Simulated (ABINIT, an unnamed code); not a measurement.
# CaGaSiH (P3m1): G0W0 on several meshes in ABINIT

How does the mesh move the gap of CaGaSiH (P3m1)?

Calculated with ABINIT 10.8.3; LDA and many-body steps on it, plane waves.

### 1. The structure

Symmetry: P3m1, No. 156, trigonal system. The conventional cell has a = 4.091 Å, b = 4.091 Å, c = 4.763 Å, α = 90.00°, β = 90.00°, γ = 120.00°. Nearest to Ca lie 3 H at 2.39 Å and 3 Si at 3.14 Å and 3 Ga at 3.17 Å. Ga has 1 H at 1.75 Å and 3 Si at 2.43 Å nearest. Si has 3 Ga at 2.43 Å and 3 Ca at 3.14 Å nearest. H has 1 Ga at 1.75 Å and 3 Ca at 2.39 Å nearest. Farther neighbours are not listed.

Structure file:

```cif
data_structure
_symmetry_space_group_name_H-M 'P 1'
_symmetry_Int_Tables_number 1
_cell_length_a 4.0911
_cell_length_b 4.0911
_cell_length_c 4.7628
_cell_angle_alpha 90.000
_cell_angle_beta 90.000
_cell_angle_gamma 120.000
_cell_volume 69.04
loop_
_atom_site_label
_atom_site_type_symbol
_atom_site_fract_x
_atom_site_fract_y
_atom_site_fract_z
_atom_site_occupancy
Ca1 Ca 0.33333 0.66667 0.00000 1
Ga2 Ga 0.00000 0.00000 0.55680 1
Si3 Si 0.66667 0.33333 0.43370 1
H4 H 0.00000 0.00000 0.92500 1
```

The cell and positions come from the Crystallography Open Database and are kept as given unless a step says otherwise.

### 2. Empty states on the mesh, 3×3×2 mesh, 142 bands

This step: ABINIT 10.8.3; DFT, LDA, plane waves, norm-conserving pseudopotentials.

The sums over transitions need many empty states on a uniform mesh; this step solves for them.

File run.abi:

```
acell 3*1.0 Angstrom
rprim 
  4.091099999987 0.000000000003 0.000000000000
  -2.045549999996 3.542996529410 0.000000000000
  0.000000000000 0.000000000000 4.762800000000
ntypat 4
znucl 20 31 14 1
natom 4
typat 1 2 3 4
xred 
  0.333333333333 0.666666666667 0.000000000000
  -0.000000000000 0.000000000000 0.556800000000
  0.666666666667 0.333333333333 0.433700000000
  -0.000000000000 0.000000000000 0.925000000000
pp_dirpath "pseudos"
pseudos "Ca.upf, Ga.upf, Si.upf, H.upf"
ecut 45
ngkpt 3 3 2
nshiftk 1
shiftk 0 0 0
kptopt 1
chksymbreak 0
iscf -2
irdden 1
istwfk *1
nband 142
nbdbuf 12
tolwfr 1e-09
nstep 60
prtvol 0
indata_prefix "in"
outdata_prefix "out"
tmpdata_prefix "tmp"
```

Run with:

```
$ OMP_NUM_THREADS=1 mpirun -n 4 abinit run.abi > log
```

Numbers of over 12 decimals in the logs are rounded to 6 here.

Output:

```text
.Version 10.8.3 of ABINIT. v10.8.2 released Aug 2026.

 Symmetries : space group P3 m 1 (#156); Bravais hP (primitive hexag.)
[... echo of the input left out ...]
== DATASET  1 ==================================================================
-   mpi_nproc: 4, omp_nthreads: 1 (-1 if OMP is not activated)

--- !DatasetInfo
iteration_state: {dtset: 1, }
dimensions: {natom: 4, nkpt: 6, mband: 142, nsppol: 1, nspinor: 1, nspden: 1, mpw: 6732, }
cutoff_energies: {ecut:  45.0, pawecutdg:  -1.0, }
[...]
2.57838    2.60019    2.62537    2.65468    2.65468    2.67650    2.72143    2.73529
   2.73529    2.83155    2.84406    2.84406    2.87955    2.92582    2.92582    2.95875
   2.95875    2.97932    2.98620    2.98621    3.01512    3.03747
 prteigrs : prtvol=0 or 1, do not print more k-points.

== END DATASET(S) ==============================================================
================================================================================

 -outvars: echo values of variables after computation  --------
            nband         142
             nkpt           6
          spgroup         156
 [... the other variables as echoed above ...]

 Calculation completed.
```

Run time: 71 s. Hardware: 4 MPI ranks of Arm Neoverse V1, shared host; peak memory 0.4 GiB; 4.7 min of CPU time.

This step gave:

```yaml
gap: 0.3078 eV
k_of_the_valence_top: 0, 0, 0.5
k_of_the_conduction_bottom: 0.3333, 0.3333, 0
least_direct_gap: 1.210 eV
k_points_computed: 6
lowest_point_of_the_top_converged_band_above_the_valence_top: 68.0701 eV
```

On this mesh the gap is 0.308 eV.

The density comes from a self-consistent run that is not shown.

### 3. Screening, 3×3×2 mesh, 63 bands, screening to 114.3 eV

The RPA dielectric matrix is built and inverted for each q.

This step: RPA screening on LDA, plane waves, norm-conserving pseudopotentials.

run.abi: that of step 2 with these lines changed.

```diff
@@ -22,10 +22,11 @@
 chksymbreak 0
-iscf -2
-irdden 1
 istwfk *1
-nband 142
-nbdbuf 12
-tolwfr 1e-09
-nstep 60
-prtvol 0
+occopt 1
+irdwfk 1
+optdriver 3
+nband 63
+ecuteps 4.2
+inclvkb 2
+awtr 1
+symchi 1
 indata_prefix "in"
```

Output:

```text
.Version 10.8.3 of ABINIT. v10.8.2 released Aug 2026.

 Symmetries : space group P3 m 1 (#156); Bravais hP (primitive hexag.)
[... echo of the input left out ...]
== DATASET  1 ==================================================================
-   mpi_nproc: 4, omp_nthreads: 1 (-1 if OMP is not activated)

--- !DatasetInfo
iteration_state: {dtset: 1, }
dimensions: {natom: 4, nkpt: 6, mband: 63, nsppol: 1, nspinor: 1, nspden: 1, mpw: 6732, }
cutoff_energies: {ecut:  45.0, pawecutdg:  -1.0, }
electrons: {nelect:   3.60000000E+01, charge:   0.00000000E+00, occopt:   1.00000000E+00, tsmear:   1.00000000E-02, }

 SCREENING: Calculation of the susceptibility and dielectric matrices

 Based on a program developped by R.W. Godby, V. Olevano, G. Onida, and L. Reining.
 Incorporated in ABINIT by V. Olevano, G.-M. Rignanese, and M. Torrent.
.Using double precision arithmetic ; gwpc =  8

[... cell and pseudopotentials left out ...]
--------------------------------------------------------------------------------

 ==== K-mesh for the wavefunctions ====
 Number of points in the irreducible wedge :     6
[... list of points left out ...]
 Together with  6 symmetry operations and time-reversal symmetry
 yields    18 points in the full Brillouin Zone.

 ==== Q-mesh for the screening function ====
 Number of points in the irreducible wedge :     6
[... list of points left out ...]
 Together with  6 symmetry operations and time-reversal symmetry
 yields    18 points in the full Brillouin Zone.

 setmesh: FFT mesh size selected  =    27x   27x   36
          total number of points  =        26244

 vcoul_init : cutoff-mode = AUXILIARY_FUNCTION
 q-points for optical limit:   1
     1)      0.000010    0.000020    0.000030

- screening: taking advantage of time-reversal symmetry
- Maximum band index for partially occupied states nbvw = 18
- Remaining bands to be divided among processors   nbcw = 45
- Number of bands treated by each node ~11

 Number of electrons calculated from density =   36.0000; Expected =   36.0000
 average of density, n =  0.077274
 r_s =    1.4564
 omega_plasma =   26.8146 [eV]

 calculating chi0 at frequencies [eV] :
  1    0.000000E+00    0.000000E+00
  2    0.000000E+00    2.681464E+01

--------------------------------------------------------------------------------
  q-point number  1        q = ( 0.000000, 0.000000, 0.000000) [r.l.u.]
--------------------------------------------------------------------------------
[... chi0 elements left out ...]
 For q-point:  0.000010 0.000020 0.000030
  dielectric constant =  35.7124
  dielectric constant without local fields =  39.6962

  Average fulfillment of the sum rule on Im[epsilon] for q-point    1 :     34.71  [%]
[... wings left out ...]
  q-point number  2        q = ( 0.333333, 0.000000, 0.000000) [r.l.u.]
--------------------------------------------------------------------------------
[... chi0 elements left out ...]
  Average fulfillment of the sum rule on Im[epsilon] for q-point    2 :     40.11  [%]

 [... 4 further q-points ...]
```

Run time: 14 s. Hardware: 4 MPI ranks; peak memory 0.76 GiB.

This step gave:

| Property | Result |
| --- | --- |
| ε∞ with local fields, on this mesh, along the program's q direction | 35.71 |
| the same without local fields | 39.70 |
| plasma frequency | 26.81 eV |
| plane waves in the screening matrix | 201 |

Local fields lower ε∞ by 10 %. On a Γ-centred mesh this coarse the value itself is usually too large, while a short band sum pulls it down.

### 4. 3×3×2

The self-energy is evaluated for the states that the input lists, and the levels follow from it, in one-shot runs by the linearised quasiparticle equation.

This step: G0W0 on LDA, plane waves, norm-conserving pseudopotentials.

run.abi: that of step 3 with these lines changed.

```diff
@@ -25,8 +25,19 @@
 irdwfk 1
-optdriver 3
+optdriver 4
 nband 63
+gwcalctyp 0
+ecutsigx 45
+symsigma 1
+nkptgw 3
+kptgw 
+  0.0000000000 0.0000000000 0.5000000000
+  0.3333333333 0.3333333333 0.0000000000
+  0.0000000000 0.0000000000 0.0000000000
+bdgw 
+  16 21
+  17 20
+  17 21
 ecuteps 4.2
-inclvkb 2
-awtr 1
-symchi 1
+irdscr 1
+ppmodel 1
 indata_prefix "in"
```

Output:

```text
.Version 10.8.3 of ABINIT. v10.8.2 released Aug 2026.

 Symmetries : space group P3 m 1 (#156); Bravais hP (primitive hexag.)
[... echo of the input left out ...]
== DATASET  1 ==================================================================
-   mpi_nproc: 4, omp_nthreads: 1 (-1 if OMP is not activated)

--- !DatasetInfo
iteration_state: {dtset: 1, }
dimensions: {natom: 4, nkpt: 6, mband: 63, nsppol: 1, nspinor: 1, nspden: 1, mpw: 6732, }
cutoff_energies: {ecut:  45.0, pawecutdg:  -1.0, }
electrons: {nelect:   3.60000000E+01, charge:   0.00000000E+00, occopt:   1.00000000E+00, tsmear:   1.00000000E-02, }

 SIGMA: Calculation of the GW corrections

 Based on a program developped by R.W. Godby, V. Olevano, G. Onida, and L. Reining.
 Incorporated in ABINIT by V. Olevano, G.-M. Rignanese, and M. Torrent.
.Using double precision arithmetic ; gwpc =  8

[... cell and pseudopotentials left out ...]
--------------------------------------------------------------------------------

 ==== K-mesh for the wavefunctions ====
 Number of points in the irreducible wedge :     6
[... list of points left out ...]
 Together with  6 symmetry operations and time-reversal symmetry
 yields    18 points in the full Brillouin Zone.

 ==== Q-mesh for screening function ====
 Number of points in the irreducible wedge :     6
[... list of points left out ...]
 Together with  6 symmetry operations and time-reversal symmetry
 yields    18 points in the full Brillouin Zone.

 vcoul_init : cutoff-mode = AUXILIARY_FUNCTION
 q-points for optical limit:   1
     1)      0.000010    0.000020    0.000030
 setmesh: FFT mesh size selected  =    45x   45x   60
          total number of points  =       121500

 Number of electrons calculated from density =   36.0000; Expected =   36.0000
 average of density, n =  0.077274
 r_s =    1.4564
 omega_plasma =   26.8146 [eV]

 === KS Band Gaps ===
  >>>> For spin  1
   Minimum direct gap =   1.2101 [eV], located at k-point      :   0.0000  0.0000  0.5000
   Fundamental gap    =   0.3078 [eV], Top of valence bands at :   0.0000  0.0000  0.5000
                                       Bottom of conduction at :   0.3333  0.3333  0.0000
 SIGMA fundamental parameters:
 PLASMON POLE MODEL  1
 number of plane-waves for SigmaX                 6717
 number of plane-waves for SigmaC and W            201
 number of plane-waves for wavefunctions          6717
 number of bands                                    63
 number of independent spin polarizations            1
 number of spinorial components                      1
 number of k-points in IBZ                           6
 number of q-points in IBZ                           6
 number of symmetry operations                       6
 number of k-points in BZ                           18
 number of q-points in BZ                           18
 number of frequencies for dSigma/dE                 9
 frequency step for dSigma/dE [eV]                0.25
 number of omega for Sigma on real axis              0
 max omega for Sigma on real axis  [eV]           0.00
 zcut for avoiding poles [eV]                     0.10

 EPSILON^-1 parameters (SCR file):
 dimension of the eps^-1 matrix on file            201
 dimension of the eps^-1 matrix used               201
 number of plane-waves for wavefunctions          6717
 number of bands                                    63
 number of q-points in IBZ                           6
 number of frequencies                               2
 number of real frequencies                          1
 number of imag frequencies                          1

 matrix elements of self-energy operator (all in [eV])

 Perturbative Calculation

--- !SelfEnergy_ee
iteration_state: {dtset: 1, }
kpoint     : [   0.000,    0.000,    0.500, ]
spin       : 1
KS_gap     :    1.210
QP_gap     :    2.057
Delta_QP_KS:    0.847
data: !SigmaeeData |
     Band     E0 <VxcDFT>   SigX SigC(E0)      Z dSigC/dE  Sig(E)    E-E0       E
       16   5.770 -11.950 -13.342   1.458   0.777  -0.287 -11.899   0.051   5.822
       17   5.770 -11.950 -13.342   1.458   0.777  -0.287 -11.899   0.051   5.822
       18   6.122 -11.190 -12.229   1.029   0.775  -0.290 -11.197  -0.008   6.114
       19   7.332 -12.465  -7.466  -3.919   0.777  -0.286 -11.625   0.839   8.171
       20   7.379 -12.147  -6.988  -3.805   0.784  -0.276 -11.085   1.062   8.441
       21   7.379 -12.147  -6.988  -3.805   0.784  -0.276 -11.085   1.062   8.441

--- !SelfEnergy_ee
iteration_state: {dtset: 1, }
kpoint     : [   0.333,    0.333,    0.000, ]
spin       : 1
KS_gap     :    1.331
QP_gap     :    2.029
Delta_QP_KS:    0.698
data: !SigmaeeData |
     Band     E0 <VxcDFT>   SigX SigC(E0)      Z dSigC/dE  Sig(E)    E-E0       E
[...]
--- !SelfEnergy_ee
iteration_state: {dtset: 1, }
kpoint     : [   0.000,    0.000,    0.000, ]
spin       : 1
KS_gap     :    1.808
QP_gap     :    2.318
Delta_QP_KS:    0.510
data: !SigmaeeData |
     Band     E0 <VxcDFT>   SigX SigC(E0)      Z dSigC/dE  Sig(E)    E-E0       E
[...]
19   7.015 -11.327  -6.741  -3.724   0.781  -0.281 -10.654   0.673   7.689
       20   8.904 -11.262  -6.289  -4.067   0.779  -0.283 -10.556   0.706   9.610
       21   8.904 -11.262  -6.289  -4.067   0.779  -0.283 -10.556   0.706   9.610

== END DATASET(S) ==============================================================
================================================================================

 -outvars: echo values of variables after computation  --------
           etotal      0.0000000000E+00
            nband          63
             nkpt           6
          spgroup         156
 [... the other variables as echoed above ...]

 Calculation completed.
```

Wall time 8.3 s (4 MPI ranks); peak memory 0.63 GiB.

This step gave:

```yaml
g0w0_gap_on_the_points_computed: 1.100 eV
starting_gap_on_the_mesh: 0.3078 eV
k_of_the_valence_top: 0, 0, 0.5
k_of_the_conduction_bottom: 0.3333, 0.3333, 0
z_at_the_valence_top: 0.775
z_at_the_conduction_bottom: 0.787
least_direct_g0w0_gap_on_the_computed_points: 2.029 eV
```

The gap on the mesh goes from 0.31 eV to 1.10 eV, a correction of +0.79 eV.

### 5. Empty states on the mesh, 3×3×4 mesh, 69 bands

This step: DFT, LDA, plane waves, norm-conserving pseudopotentials.

run.abi: that of step 4 with these lines changed.

```diff
@@ -17,3 +17,3 @@
 ecut 45
-ngkpt 3 3 2
+ngkpt 3 3 4
 nshiftk 1
@@ -22,22 +22,10 @@
 chksymbreak 0
+iscf -2
+irdden 1
 istwfk *1
-occopt 1
-irdwfk 1
-optdriver 4
-nband 63
-gwcalctyp 0
-ecutsigx 45
-symsigma 1
-nkptgw 3
-kptgw 
-  0.0000000000 0.0000000000 0.5000000000
-  0.3333333333 0.3333333333 0.0000000000
-  0.0000000000 0.0000000000 0.0000000000
-bdgw 
-  16 21
-  17 20
-  17 21
-ecuteps 4.2
-irdscr 1
-ppmodel 1
+nband 69
+nbdbuf 6
+tolwfr 1e-09
+nstep 60
+prtvol 0
 indata_prefix "in"
```

Output:

```text
.Version 10.8.3 of ABINIT. v10.8.2 released Aug 2026.

 Symmetries : space group P3 m 1 (#156); Bravais hP (primitive hexag.)
[... echo of the input left out ...]
== DATASET  1 ==================================================================
-   mpi_nproc: 4, omp_nthreads: 1 (-1 if OMP is not activated)

--- !DatasetInfo
iteration_state: {dtset: 1, }
dimensions: {natom: 4, nkpt: 10, mband: 69, nsppol: 1, nspinor: 1, nspden: 1, mpw: 6735, }
cutoff_energies: {ecut:  45.0, pawecutdg:  -1.0, }
[...]
1.15892    1.19532    1.26073    1.26073    1.27359    1.27359    1.32202    1.34324
   1.37728    1.37728    1.40388    1.40388    1.44785    1.45117    1.45117    1.46164
   1.46348    1.50945    1.50945    1.53437    1.53440
 prteigrs : prtvol=0 or 1, do not print more k-points.

== END DATASET(S) ==============================================================
================================================================================

 -outvars: echo values of variables after computation  --------
            nband          69
             nkpt          10
          spgroup         156
 [... the other variables as echoed above ...]

 Calculation completed.
```

The job ended after 40 s (4 MPI ranks; peak memory 0.37 GiB).

Numbers from this step:

```yaml
gap: 0.3078 eV
k_of_the_valence_top: 0, 0, 0.5
k_of_the_conduction_bottom: 0.3333, 0.3333, 0
least_direct_gap: 1.210 eV
k_points_computed: 10
lowest_point_of_the_top_converged_band_above_the_valence_top: 33.30 eV
```

On this mesh the gap is 0.308 eV.

### 6. Screening, 3×3×4 mesh, 63 bands, screening to 114.3 eV

This step: RPA screening on LDA, plane waves, norm-conserving pseudopotentials.

run.abi: that of step 5 with these lines changed.

```diff
@@ -22,10 +22,11 @@
 chksymbreak 0
-iscf -2
-irdden 1
 istwfk *1
-nband 69
-nbdbuf 6
-tolwfr 1e-09
-nstep 60
-prtvol 0
+occopt 1
+irdwfk 1
+optdriver 3
+nband 63
+ecuteps 4.2
+inclvkb 2
+awtr 1
+symchi 1
 indata_prefix "in"
```

Output:

```text
.Version 10.8.3 of ABINIT. v10.8.2 released Aug 2026.

 Symmetries : space group P3 m 1 (#156); Bravais hP (primitive hexag.)
[... echo of the input left out ...]
== DATASET  1 ==================================================================
-   mpi_nproc: 4, omp_nthreads: 1 (-1 if OMP is not activated)

--- !DatasetInfo
iteration_state: {dtset: 1, }
dimensions: {natom: 4, nkpt: 10, mband: 63, nsppol: 1, nspinor: 1, nspden: 1, mpw: 6735, }
cutoff_energies: {ecut:  45.0, pawecutdg:  -1.0, }
electrons: {nelect:   3.60000000E+01, charge:   0.00000000E+00, occopt:   1.00000000E+00, tsmear:   1.00000000E-02, }

 SCREENING: Calculation of the susceptibility and dielectric matrices

 Based on a program developped by R.W. Godby, V. Olevano, G. Onida, and L. Reining.
 Incorporated in ABINIT by V. Olevano, G.-M. Rignanese, and M. Torrent.
.Using double precision arithmetic ; gwpc =  8

[... cell and pseudopotentials left out ...]
--------------------------------------------------------------------------------

 ==== K-mesh for the wavefunctions ====
 Number of points in the irreducible wedge :    10
[... list of points left out ...]
 Together with  6 symmetry operations and time-reversal symmetry
 yields    36 points in the full Brillouin Zone.

 ==== Q-mesh for the screening function ====
 Number of points in the irreducible wedge :    10
[... list of points left out ...]
 Together with  6 symmetry operations and time-reversal symmetry
 yields    36 points in the full Brillouin Zone.

 setmesh: FFT mesh size selected  =    27x   27x   36
          total number of points  =        26244

 vcoul_init : cutoff-mode = AUXILIARY_FUNCTION
 q-points for optical limit:   1
     1)      0.000010    0.000020    0.000030

- screening: taking advantage of time-reversal symmetry
- Maximum band index for partially occupied states nbvw = 18
- Remaining bands to be divided among processors   nbcw = 45
- Number of bands treated by each node ~11

 Number of electrons calculated from density =   36.0000; Expected =   36.0000
 average of density, n =  0.077274
 r_s =    1.4564
 omega_plasma =   26.8146 [eV]

 calculating chi0 at frequencies [eV] :
  1    0.000000E+00    0.000000E+00
  2    0.000000E+00    2.681464E+01

--------------------------------------------------------------------------------
  q-point number  1        q = ( 0.000000, 0.000000, 0.000000) [r.l.u.]
--------------------------------------------------------------------------------
[... chi0 elements left out ...]
 For q-point:  0.000010 0.000020 0.000030
  dielectric constant =  29.8807
  dielectric constant without local fields =  33.2477

  Average fulfillment of the sum rule on Im[epsilon] for q-point    1 :     34.68  [%]
[... wings left out ...]
  q-point number  2        q = ( 0.333333, 0.000000, 0.000000) [r.l.u.]
--------------------------------------------------------------------------------
[... chi0 elements left out ...]
  Average fulfillment of the sum rule on Im[epsilon] for q-point    2 :     40.08  [%]

 [... 8 further q-points ...]
```

Wall time 34 s (4 MPI ranks); peak memory 0.99 GiB; 2.2 min of CPU time.

This step gave:

```yaml
eps_infinity_with_local_fields_on_this_mesh_along_the_program_s_q_direction: 29.88
the_same_without_local_fields: 33.25
plasma_frequency: 26.81 eV
plane_waves_in_the_screening_matrix: 201
```

(Part 1 of 2 ends here.)

[Paths, hosts, dates, memory and timing lines, banners, echoed tables and standing remarks are left out of the program output.]

[Logs are printed without paths, hosts, clocks, repeated set-up lines and the standing remarks that a program may print on its own settings, such as how far it seeks lower states.]

[Runs of the session that timed out or met a known fault of the program may be left out.]

[Hosts, paths, dates, database ids (printed as entryN), source tags and the programs' standing remarks are cut or masked in the printed files.]

[G0W0 gaps are taken among the corrected bands and points alone; a level outside them can change the order at an edge.]

[Where the unnamed code stands beside ABINIT at settings called matched, ABINIT's density can come from a denser mesh and the files from another edition; pairs whose starting gaps differed by over 0.03 eV were left out, so agreement reads better than it is.]
